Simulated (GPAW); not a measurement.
# Near-edge structure at the Mg K edge of MgNi3C (Pm-3m), part 2 of 2

What does one-electron theory with a core hole give for the Mg K edge of MgNi3C (Pm-3m)?

GPAW 26.7.0; X-ray absorption from dipole matrix elements to empty bands, plane-wave PAW LDA.

So far. Step 6 (Spectrum with FCH, Mg atom 4): The scaled spectrum changes by 5 % r.m.s. The highest intensity below 16 eV goes from 3.8 eV (2.52) to 3.9 eV (2.50). Step 7 (Spectrum with HCH, Mg atom 4): Against the first run the r.m.s. difference is 27 %. The highest intensity below 16 eV goes from 3.8 eV (2.52) to 4.1 eV (1.90).

**9. Spectrum with XCH, Mg atom 4**

A smaller cell brings the holes closer; here they are 5.4 Å apart.

Changed against the first core-hole run: supercell atoms from 20 to 10; the field's mesh follows (3×3×3 to 4×4×4).

Input file xas.py:

```python
import numpy as np
from ase import Atoms
from ase.parallel import parprint, paropen
from gpaw import GPAW, PW, FermiDirac, Mixer, MixerDif, setup_paths
from gpaw.test import gen
setup_paths.insert(0, '.')
gen('Mg', name='fch1s', xcname='LDA', corehole=(1, 0, 1), write_xml=True)
from gpaw.mpi import world
world.barrier()

atoms = Atoms('Ni6Mg2C2',
    cell=[[3.8089, 0, 3.8089],
     [0, 3.8089, 3.8089],
     [-3.8089, 0, 3.8089]],
    scaled_positions=[[0, 0.5, 0.5],
     [0.5, 0.5, 0],
     [0.5, 0, 0],
     [0, 0, 0.5],
     [0, 0.5, 0],
     [0.5, 0.5, 0.5],
     [0, 0, 0],
     [0.5, 0, 0.5],
     [0.25, 0.5, 0.75],
     [0.75, 0.5, 0.25]],
    magmoms=[2.0, 2.0, 2.0, 2.0, 2.0, 2.0, 0.0, 0.0, 0.0, 0.0],
    pbc=True)
atoms.calc = calc = GPAW(legacy_gpaw=True, mode=PW(430), xc='LDA', setups={6: 'fch1s'},
    kpts={'size': (4, 4, 4), 'gamma': True}, occupations=FermiDirac(0.1),
    charge=-1, mixer=MixerDif(0.05, 8, 50), maxiter=150,
    convergence={'density': 0.0001}, txt='scf.txt')
energy = atoms.get_potential_energy() + calc.get_reference_energy()
ef = calc.get_fermi_level()
out = dict(energy=energy, fermi=ef, forces=atoms.get_forces().tolist(), magmoms=atoms.get_magnetic_moments().tolist())
parprint(f'all-electron energy {energy:.4f} eV, Fermi level {ef:.4f} eV')
ev = np.array([[calc.get_eigenvalues(k, s) for k in range(len(calc.get_ibz_k_points()))] for s in range(calc.get_number_of_spins())])
out['homo'], out['lumo'], out['counts'] = ev[ev < ef].max(), ev[ev > ef].min(), sorted(set((ev < ef).sum((0, 2)).tolist()))
out['filled'] = (ev[:, 0] < ef).sum(1).tolist()

from ase.units import Ha
from gpaw.xas import dipole_matrix_elements
nb = int(calc.get_number_of_electrons() / 2) + 99
top, nb = nb, nb + 8 + nb // 12
nscf = calc.fixed_density(kpts={'size': (5, 5, 5), 'gamma': True}, nbands=nb,
    convergence={'bands': top, 'eigenstates': 1e-5}, maxiter=60, txt='nscf.txt')
cell = atoms.cell.array
ops = [cell.T @ U.T @ np.linalg.inv(cell.T) for U in nscf.wfs.kd.symmetry.op_scc]
E = np.arange(-6, 34, 0.1)
fwhm = np.interp(E, [4, 25], [0.9, 3.5])
Y, X, zero, highest = 0, 0, 1e9, 1e9
for spin in range(nscf.get_number_of_spins()):
    wfs = nscf.wfs
    A = dipole_matrix_elements(wfs.setups[6])
    eps = np.zeros((wfs.kd.nibzkpts, nb))
    d = np.zeros((3, A.shape[1], wfs.kd.nibzkpts, nb), complex)
    for kpt in wfs.kpt_u:
        if kpt.s == spin and 6 in kpt.P_ani:
            eps[kpt.k] = kpt.eps_n * Ha
            d[:, :, kpt.k] = (kpt.weight * wfs.nspins / 2) ** 0.5 * np.inner(A, kpt.P_ani[6])
    world.sum(eps)
    world.sum(d)
    T = np.einsum('amkn,bmkn->abkn', d, d.conj()).real
    T = sum(np.einsum('ai,ijkn,bj->abkn', R, T, R) for R in ops) / len(ops)
    empty = eps > ef
    zero, highest = min(zero, eps[empty].min()), min(highest, eps[:, top - 1].min())
    lines = [(eps, T, empty)] if spin == 0 else lines + [(eps, T, empty)]
for eps, T, empty in lines:
    f = np.einsum('aakn->akn', T).reshape(3, -1)
    x = eps.ravel() - zero
    w = np.interp(x, E, fwhm) / 2.35482
    g = np.exp(-0.5 * ((E[:, None] - x) / w) ** 2) / (w * (2 * np.pi) ** 0.5)
    Y = Y + (f * empty.ravel()) @ g.T
    X = X + (f * ~empty.ravel()) @ g.T
out.update(E=E.round(2).tolist(), xas=Y.tolist(), xes=X.tolist(), zero=zero, valid=highest - zero, nk=len(eps), nb=nb)
for i in range(0, len(E), 10):
    parprint(f'{E[i]:7.2f}', *(f'{v:10.3e}' for v in Y[:, i]))
import json
with paropen('out.json', 'w') as f:
    json.dump(out, f)
```

The run is started by

```bash
OMP_NUM_THREADS=1 mpirun -n 4 gpaw python xas.py
```

The job ended after 89 s (4 MPI ranks of Arm Neoverse V2, shared host; peak memory 0.39 GiB).

| E (eV) | first run | this run |
| --- | --- | --- |
| -2.0 | 0.00 | 0.00 |
| -1.0 | 0.00 | 0.00 |
| 0.0 | 0.16 | 0.13 |
| 1.0 | 0.22 | 0.17 |
| 2.0 | 0.39 | 0.67 |
| 3.0 | 1.37 | 1.41 |
| 4.0 | 2.43 | 2.00 |
| 5.0 | 1.12 | 1.20 |
| 6.0 | 0.76 | 0.93 |
| 7.0 | 0.62 | 0.50 |
| 8.0 | 0.56 | 0.58 |
| 9.0 | 0.67 | 0.72 |
| 10.0 | 0.70 | 0.72 |
| 11.0 | 0.82 | 0.80 |
| 12.0 | 0.88 | 0.76 |
| 13.0 | 1.04 | 0.90 |
| 14.0 | 1.18 | 1.26 |
| 15.0 | 1.41 | 1.65 |
| 16.0 | 1.63 | 1.73 |
| 17.0 | 1.52 | 1.45 |
| 18.0 | 1.19 | 1.12 |
| 19.0 | 0.99 | 0.93 |
| 20.0 | 0.85 | 0.81 |
| 21.0 | 0.70 | 0.69 |
| 22.0 | 0.60 | 0.60 |
| 23.0 | 0.55 | 0.55 |
| 24.0 | 0.49 | 0.50 |
| 25.0 | 0.42 | 0.44 |
| 26.0 | 0.37 | 0.40 |
| 27.0 | 0.34 | 0.37 |
| 28.0 | 0.34 | 0.36 |
| 29.0 | 0.34 | 0.35 |
| 30.0 | 0.33 | 0.33 |
| 31.0 | 0.34 | 0.33 |
| 32.0 | 0.44 | 0.41 |

The scaled spectrum changes by 11 % r.m.s. The highest intensity below 16 eV goes from 3.8 eV (2.52) to 3.7 eV (2.08).

The photon energy of the zero moves by -0.01 eV.

**10. Spectrum with XCH, Mg atom 4**

This attempt departs from the first core-hole run: charge keyword to -2.

xas.py: that of step 9 with these lines changed.

```diff
@@ -10,21 +10,31 @@
 
-atoms = Atoms('Ni6Mg2C2',
-    cell=[[3.8089, 0, 3.8089],
-     [0, 3.8089, 3.8089],
-     [-3.8089, 0, 3.8089]],
-    scaled_positions=[[0, 0.5, 0.5],
+atoms = Atoms('Ni12Mg4C4',
+    cell=[[3.8089, 3.8089, 3.8089],
+     [-3.8089, 3.8089, -3.8089],
+     [-3.8089, -3.8089, 3.8089]],
+    scaled_positions=[[0.25, 0, 0.75],
+     [0.25, 0.5, 0.25],
+     [0.75, 0, 0.25],
+     [0.75, 0.5, 0.75],
+     [0.25, 0.75, 0],
+     [0.25, 0.25, 0.5],
+     [0.75, 0.75, 0.5],
+     [0.75, 0.25, 0],
+     [0.5, 0.25, 0.25],
+     [0.5, 0.75, 0.75],
+     [0, 0.25, 0.75],
+     [0, 0.75, 0.25],
+     [0, 0, 0],
+     [0, 0.5, 0.5],
+     [0.5, 0, 0.5],
      [0.5, 0.5, 0],
      [0.5, 0, 0],
+     [0.5, 0.5, 0.5],
      [0, 0, 0.5],
-     [0, 0.5, 0],
-     [0.5, 0.5, 0.5],
-     [0, 0, 0],
-     [0.5, 0, 0.5],
-     [0.25, 0.5, 0.75],
-     [0.75, 0.5, 0.25]],
-    magmoms=[2.0, 2.0, 2.0, 2.0, 2.0, 2.0, 0.0, 0.0, 0.0, 0.0],
+     [0, 0.5, 0]],
+    magmoms=[2.0, 2.0, 2.0, 2.0, 2.0, 2.0, 2.0, 2.0, 2.0, 2.0, 2.0, 2.0, 0.0, 0.0, 0.0, 0.0, 0.0, 0.0, 0.0, 0.0],
     pbc=True)
-atoms.calc = calc = GPAW(legacy_gpaw=True, mode=PW(430), xc='LDA', setups={6: 'fch1s'},
-    kpts={'size': (4, 4, 4), 'gamma': True}, occupations=FermiDirac(0.1),
-    charge=-1, mixer=MixerDif(0.05, 8, 50), maxiter=150,
+atoms.calc = calc = GPAW(legacy_gpaw=True, mode=PW(430), xc='LDA', setups={12: 'fch1s'},
+    kpts={'size': (3, 3, 3), 'gamma': True}, occupations=FermiDirac(0.1),
+    charge=-2, mixer=MixerDif(0.05, 8, 50), maxiter=150,
     convergence={'density': 0.0001}, txt='scf.txt')
@@ -40,5 +50,5 @@
 from gpaw.xas import dipole_matrix_elements
-nb = int(calc.get_number_of_electrons() / 2) + 99
+nb = int(calc.get_number_of_electrons() / 2) + 194
 top, nb = nb, nb + 8 + nb // 12
-nscf = calc.fixed_density(kpts={'size': (5, 5, 5), 'gamma': True}, nbands=nb,
+nscf = calc.fixed_density(kpts={'size': (4, 4, 4), 'gamma': True}, nbands=nb,
     convergence={'bands': top, 'eigenstates': 1e-5}, maxiter=60, txt='nscf.txt')
@@ -51,3 +61,3 @@
     wfs = nscf.wfs
-    A = dipole_matrix_elements(wfs.setups[6])
+    A = dipole_matrix_elements(wfs.setups[12])
     eps = np.zeros((wfs.kd.nibzkpts, nb))
@@ -55,5 +65,5 @@
     for kpt in wfs.kpt_u:
-        if kpt.s == spin and 6 in kpt.P_ani:
+        if kpt.s == spin and 12 in kpt.P_ani:
             eps[kpt.k] = kpt.eps_n * Ha
-            d[:, :, kpt.k] = (kpt.weight * wfs.nspins / 2) ** 0.5 * np.inner(A, kpt.P_ani[6])
+            d[:, :, kpt.k] = (kpt.weight * wfs.nspins / 2) ** 0.5 * np.inner(A, kpt.P_ani[12])
     world.sum(eps)
```

The job ended after 4.3 min (4 MPI ranks; peak memory 0.89 GiB; 17 min of CPU time).

The run finished. A setting was moved off its sound value on purpose, so it serves as a test and not as the result.

The fault put into the input: the charge keyword adds two electrons for one core hole.

The scaled spectrum changes by 7 % r.m.s. The highest intensity below 16 eV goes from 3.8 eV (2.52) to 3.7 eV (2.55).

| E (eV) | first run | this run |
| --- | --- | --- |
| -2.0 | 0.00 | 0.00 |
| -0.5 | 0.03 | 0.03 |
| 1.0 | 0.22 | 0.24 |
| 2.5 | 0.96 | 1.12 |
| 4.0 | 2.43 | 2.18 |
| 5.5 | 0.81 | 0.72 |
| 7.0 | 0.62 | 0.54 |
| 8.5 | 0.66 | 0.67 |
| 10.0 | 0.70 | 0.72 |
| 11.5 | 0.86 | 0.86 |
| 13.0 | 1.04 | 1.07 |
| 14.5 | 1.27 | 1.31 |
| 16.0 | 1.63 | 1.65 |
| 17.5 | 1.35 | 1.28 |
| 19.0 | 0.99 | 0.95 |
| 20.5 | 0.77 | 0.73 |
| 22.0 | 0.60 | 0.58 |
| 23.5 | 0.52 | 0.51 |
| 25.0 | 0.42 | 0.41 |
| 26.5 | 0.35 | 0.35 |
| 28.0 | 0.34 | 0.34 |
| 29.5 | 0.33 | 0.33 |
| 31.0 | 0.34 | 0.35 |

**11. What came out**

```yaml
absorber_and_edge: Mg K, atom 4 of the ground-state input (counted from 1)
surroundings: 12 Ni at 2.69 Å (cuboctahedral, site symmetry m-3m)
highest_intensity_below_16_ev: 3.8 eV above the zero, height 2.52
photon_energy_of_the_zero_spin_polarised_hole_raw: 1293.9 eV (LDA puts this hole about 6 eV below PBE, itself good to a few eV)
```

The Mg K edge of atom 4, with 12 Ni at 2.69 Å (cuboctahedral, site symmetry m-3m), has its highest intensity of the first 16 eV at 3.8 eV above the zero, near 1298 eV in photon energy (LDA puts this hole about 6 eV below PBE, itself good to a few eV), 2.5 times the mean level of the first 20 eV (Gaussian full width 0.9 eV up to 4 eV, rising linearly to 3.5 eV at 25 eV). Changing the core hole to FCH alters the shape by 5 % r.m.s., so the result is insensitive to this choice. Changing the core hole from full to half alters the shape by 27 % r.m.s., so the choice matters here. Changing the supercell atoms from 20 to 10 alters the shape by 11 % r.m.s., a modest effect on the whole. The hole lies in one spin channel, while the script sums the empty states of both and takes the lower zero; where the two channels are split, this blurs and shifts the curve. The starting moments shrank to 0.00 μB or less, so this is hardly a magnetic state. The mesh is coarse (0.29 Å⁻¹ between points), so small maxima may be mesh ripples. Lifetime broadening is put in by hand, and intensities beyond about 20 eV depend on it and on the partial waves; weight that the partial waves miss at high energy is lost. The structure is a published determination, not relaxed.

[Logs are printed without paths, hosts, clocks, repeated set-up lines and the standing remarks that a program may print on its own settings, such as how far it seeks lower states.]

[Hosts, paths, dates, database ids (printed as entryN), source tags and the programs' standing remarks are cut or masked in the printed files.]

[Lists of maxima count a maximum above −3 eV only where it reaches 4 % of the highest in the window and stands out from its surroundings by 2 % of it (1.5 % where it reaches 55 %); shoulders and weaker maxima are passed over, and of the rest the first, up to two pre-edge ones and the few strongest are named.]
